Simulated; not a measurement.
# Which way do the moments of EuCd2P2 point?

Wanted: the anisotropy energy of EuCd2P2 on more than one mesh.

Method: LDA with U = 6 eV on Eu f; plane-wave spin-polarised DFT, collinear, default PAW files, self-consistent single point.

Report form: the programs' logs are mostly left out.

## (1) Set-up

The structure is trigonal, space group P-3m1 (No. 164). Conventional cell: a = 4.340 Å, b = 4.340 Å, c = 7.133 Å, α = 90.00°, β = 90.00°, γ = 120.00°. Nearest to Eu lie 6 P at 3.06 Å. Cd has 4 P at 2.64 to 2.79 Å nearest. Nearest to P lie 4 Cd at 2.64 to 2.79 Å and 3 Eu at 3.06 Å. Farther neighbours are not listed.

## (2) Self-consistent state

The anisotropy is taken about the ferromagnetic state from the start «ferro +», the lowest with moments of 2 typed orders that finished; other orders were not tried. Wavevectors q are in fractions of the reciprocal vectors of the smallest cell of the crystal, not of the conventional one.

input.yaml

```yaml
crystal:
  lattice:
    - [4.3397285508, 0.0, 0.0]
    - [-2.1698642754, 3.7583151705, 0.0]
    - [0.0, 0.0, 7.13261692]
  atoms:
    - { symbol: Eu, position: [0.0, 0.0, 0.0], spin: 7.0 }
    - { symbol: Cd, position: [0.66666667, 0.33333333, 0.36159118] }
    - { symbol: Cd, position: [0.33333333, 0.66666667, 0.63840882] }
    - { symbol: P, position: [0.66666667, 0.33333333, 0.75297234] }
    - { symbol: P, position: [0.33333333, 0.66666667, 0.24702766] }
magnetization:
  spin_polarized: true
kpoints:
  mp_grid: { grid: [12, 12, 6] }
hamiltonian:
  xc: lda
  hubbard: { sites: [{ species: Eu, l: f, u_eff: 6.0 }] }
scf:
  occupations: { method: fermi_dirac, width: 0.1 }
  lower_state_search: "off"
checkpoint:
  write: ground.run
  compress: false
  write_wavefunctions: false
  write_every: 100000
```

Command:

```sh
$ dft run input.yaml --threads 4 --pin off --max-ram 8192MiB --backend cpu --events-out ev --progress --plain --runs-dir out
```

The job ended after 23 s (4 threads of Arm Neoverse V2, shared host; peak memory 1.1 GiB).

Site moment by atom:

```
atom  site moment (μB)
 Eu1              6.87
 Cd2              0.00
 Cd3              0.00
  P4             -0.02
  P5             -0.02
```

## (3) Anisotropy on a 12×12×6 mesh

Without spin–orbit coupling the computed energy does not depend on the moments' direction. This run adds it in second variation and turns the moments along several directions.

input.yaml, the sections that differ from step 2:

```yaml
crystal:
  lattice:
    - [4.3397285508, 0.0, 0.0]
    - [-2.1698642754, 3.7583151705, 0.0]
    - [0.0, 0.0, 7.13261692]
  atoms:
    - { symbol: Eu, position: [0.0, 0.0, 0.0], spin: 6.9 }
    - { symbol: Cd, position: [0.66666667, 0.33333333, 0.36159118] }
    - { symbol: Cd, position: [0.33333333, 0.66666667, 0.63840882] }
    - { symbol: P, position: [0.66666667, 0.33333333, 0.75297234] }
    - { symbol: P, position: [0.33333333, 0.66666667, 0.24702766] }
output:
  eigenstates:
    nscf_kmesh: { grid: [12, 12, 6] }
    top_band: c102
    magnetocrystalline_anisotropy: {}
checkpoint:
  read: ground.run
# magnetization, kpoints, hamiltonian, scf: as in step 2
```

The job ended after 83 s (4 threads; peak memory 1.9 GiB; 5.3 min of CPU time).

Read from the output:

```yaml
free_energy: -26256.1948 eV
gap_by_band_count: 0.2759 eV
magnetization: 6.999 μB
symmetry_operations: 12
final_state: ferromagnetic
electrons_in_the_hubbard_shells: 6.983 electrons
kernel_scale: 1.006
goldstone_residual: 0.008830
uniaxial_constants_k1_k2: -0.07923, -0.006002 meV
k1_k2_by_tetrahedra: -0.08036, -0.006212 meV
```

Force theorem, second variation; meV a cell from the first direction. Anisotropy, by row:

```csv
x,y,z,energy (meV),energy tetrahedra (meV),beyond first order (meV),spread (meV),spread tetrahedra (meV),on atom Eu1 (meV),on atom Cd2 (meV),on atom Cd3 (meV),on atom P4 (meV),on atom P5 (meV)
0,0,1,0,0,0.2852,0,0,0,0,0,0,0
1,0,0,-0.08523,-0.08657,0.1994,0.02588,0.02491,-0.04552,-0.0122,-0.0122,-0.003671,-0.003671
0.866,0.5,0,-0.08522,-0.08657,0.1994,0.02588,0.02491,-0.04549,-0.0122,-0.0122,-0.003671,-0.003671
0.7071,0,0.7071,-0.04111,-0.04173,0.158,0.02268,0.02276,-0.02127,-0.005839,-0.005839,-0.001777,-0.001777
0.6124,0.3535,0.7071,-0.04177,-0.04247,0.1565,0.02173,0.02195,-0.02183,-0.005985,-0.005985,-0.001815,-0.001815
```

Energies count from the first direction. The columns «spread» are the scatter between sub-meshes. A cell here is the cell of the run, with 5 atoms. «Beyond first order» is the run's estimate of what its approximation leaves out. The last columns give the parts found on single atoms, which need not add up to the whole.

The directions spread over 0.0852 meV a cell, the easiest of those tried, (1.00, 0.00, 0.00), lying 90° from the conventional c axis. The largest of the run's measures of uncertainty (scatter between sub-meshes where computed, gap between the sums, terms beyond first order) is 0.285 meV.

## (4) Anisotropy on a 8×8×4 mesh

Differences of this size are sensitive to the sampling, so the pass is repeated on another mesh.

input.yaml: that of step 3 with these lines changed.

```diff
@@ -23,3 +23,3 @@
   eigenstates:
-    nscf_kmesh: { grid: [12, 12, 6] }
+    nscf_kmesh: { grid: [8, 8, 4] }
     top_band: c102
```

Wall time 44 s (4 threads); peak memory 1.1 GiB; 2.6 min of CPU time.

This step gave:

| Quantity | Value |
| --- | --- |
| free energy | -26256.1948 eV |
| gap by band count | 0.2759 eV |
| magnetization | 6.999 μB |
| symmetry operations | 12 |
| final state | ferromagnetic |
| electrons in the Hubbard shells | 6.983 electrons |
| kernel scale | 1.006 |
| Goldstone residual | 0.008838 |
| uniaxial constants K1, K2 | -0.07157, -0.006273 meV |
| K1, K2 by tetrahedra | -0.07266, -0.006479 meV |

Force theorem, second variation; meV a cell from the first direction. Anisotropy, by row:

```csv
x,y,z,energy (meV),energy tetrahedra (meV),beyond first order (meV),on atom Eu1 (meV),on atom Cd2 (meV),on atom Cd3 (meV),on atom P4 (meV),on atom P5 (meV)
0,0,1,0,0,0.2907,0,0,0,0,0
1,0,0,-0.07785,-0.07915,0.2022,-0.03928,-0.01156,-0.01156,-0.003718,-0.003718
0.866,0.5,0,-0.07784,-0.07914,0.2022,-0.03925,-0.01157,-0.01157,-0.003719,-0.003719
0.7071,0,0.7071,-0.03736,-0.03795,0.1593,-0.01811,-0.005513,-0.005513,-0.001784,-0.001784
0.6124,0.3535,0.7071,-0.03798,-0.0387,0.1576,-0.01861,-0.00566,-0.00566,-0.001831,-0.001831
```

The directions spread over 0.0779 meV a cell, the easiest of those tried, (1.00, 0.00, 0.00), lying 90° from the conventional c axis. The largest of the run's measures of uncertainty (scatter between sub-meshes where computed, gap between the sums, terms beyond first order) is 0.291 meV.

## (5) The meshes together

```
   mesh  range of energies (meV a cell)  easiest, from c (°)  time
  8×8×4                          0.0779                   90  44 s
12×12×6                          0.0852                   90  83 s
```

## (6) Results

```
spread of the directions' energies : 0.0852 meV a cell
largest measure of uncertainty     : 0.285 meV
```

The easy direction is not determined: the directions spread over 0.0852 meV a cell, while its error estimate, its scatter between sub-meshes or the gap between its two sums reaches 0.285 meV. Between the last two meshes the direction of the smeared sum stays and the size goes from 0.0779 to 0.0852 meV.

To bear in mind: The dipole–dipole energy is not included. The cell is a computed entry of a database, at its computed volume; whether it is the phase that this substance takes at low temperature was not checked, so the results belong to this structure alone. The program's own search for lower states was off in the run that this rests on. The 4f shell is half filled, so it carries no orbital moment to first order.

[Logs and program files are shortened in this print: banners, set-up blocks, solver, clock and traceback lines can be left out without a mark of their own.]

[Logs are printed without paths, hosts, clocks, repeated set-up lines and the standing remarks that a program may print on its own settings, such as how far it seeks lower states.]

[Hosts, paths, dates, database ids (printed as entryN), source tags and the programs' standing remarks are cut or masked in the printed files.]

[Where a cell is said to come from a database of computed structures, the database is the Materials Project.]
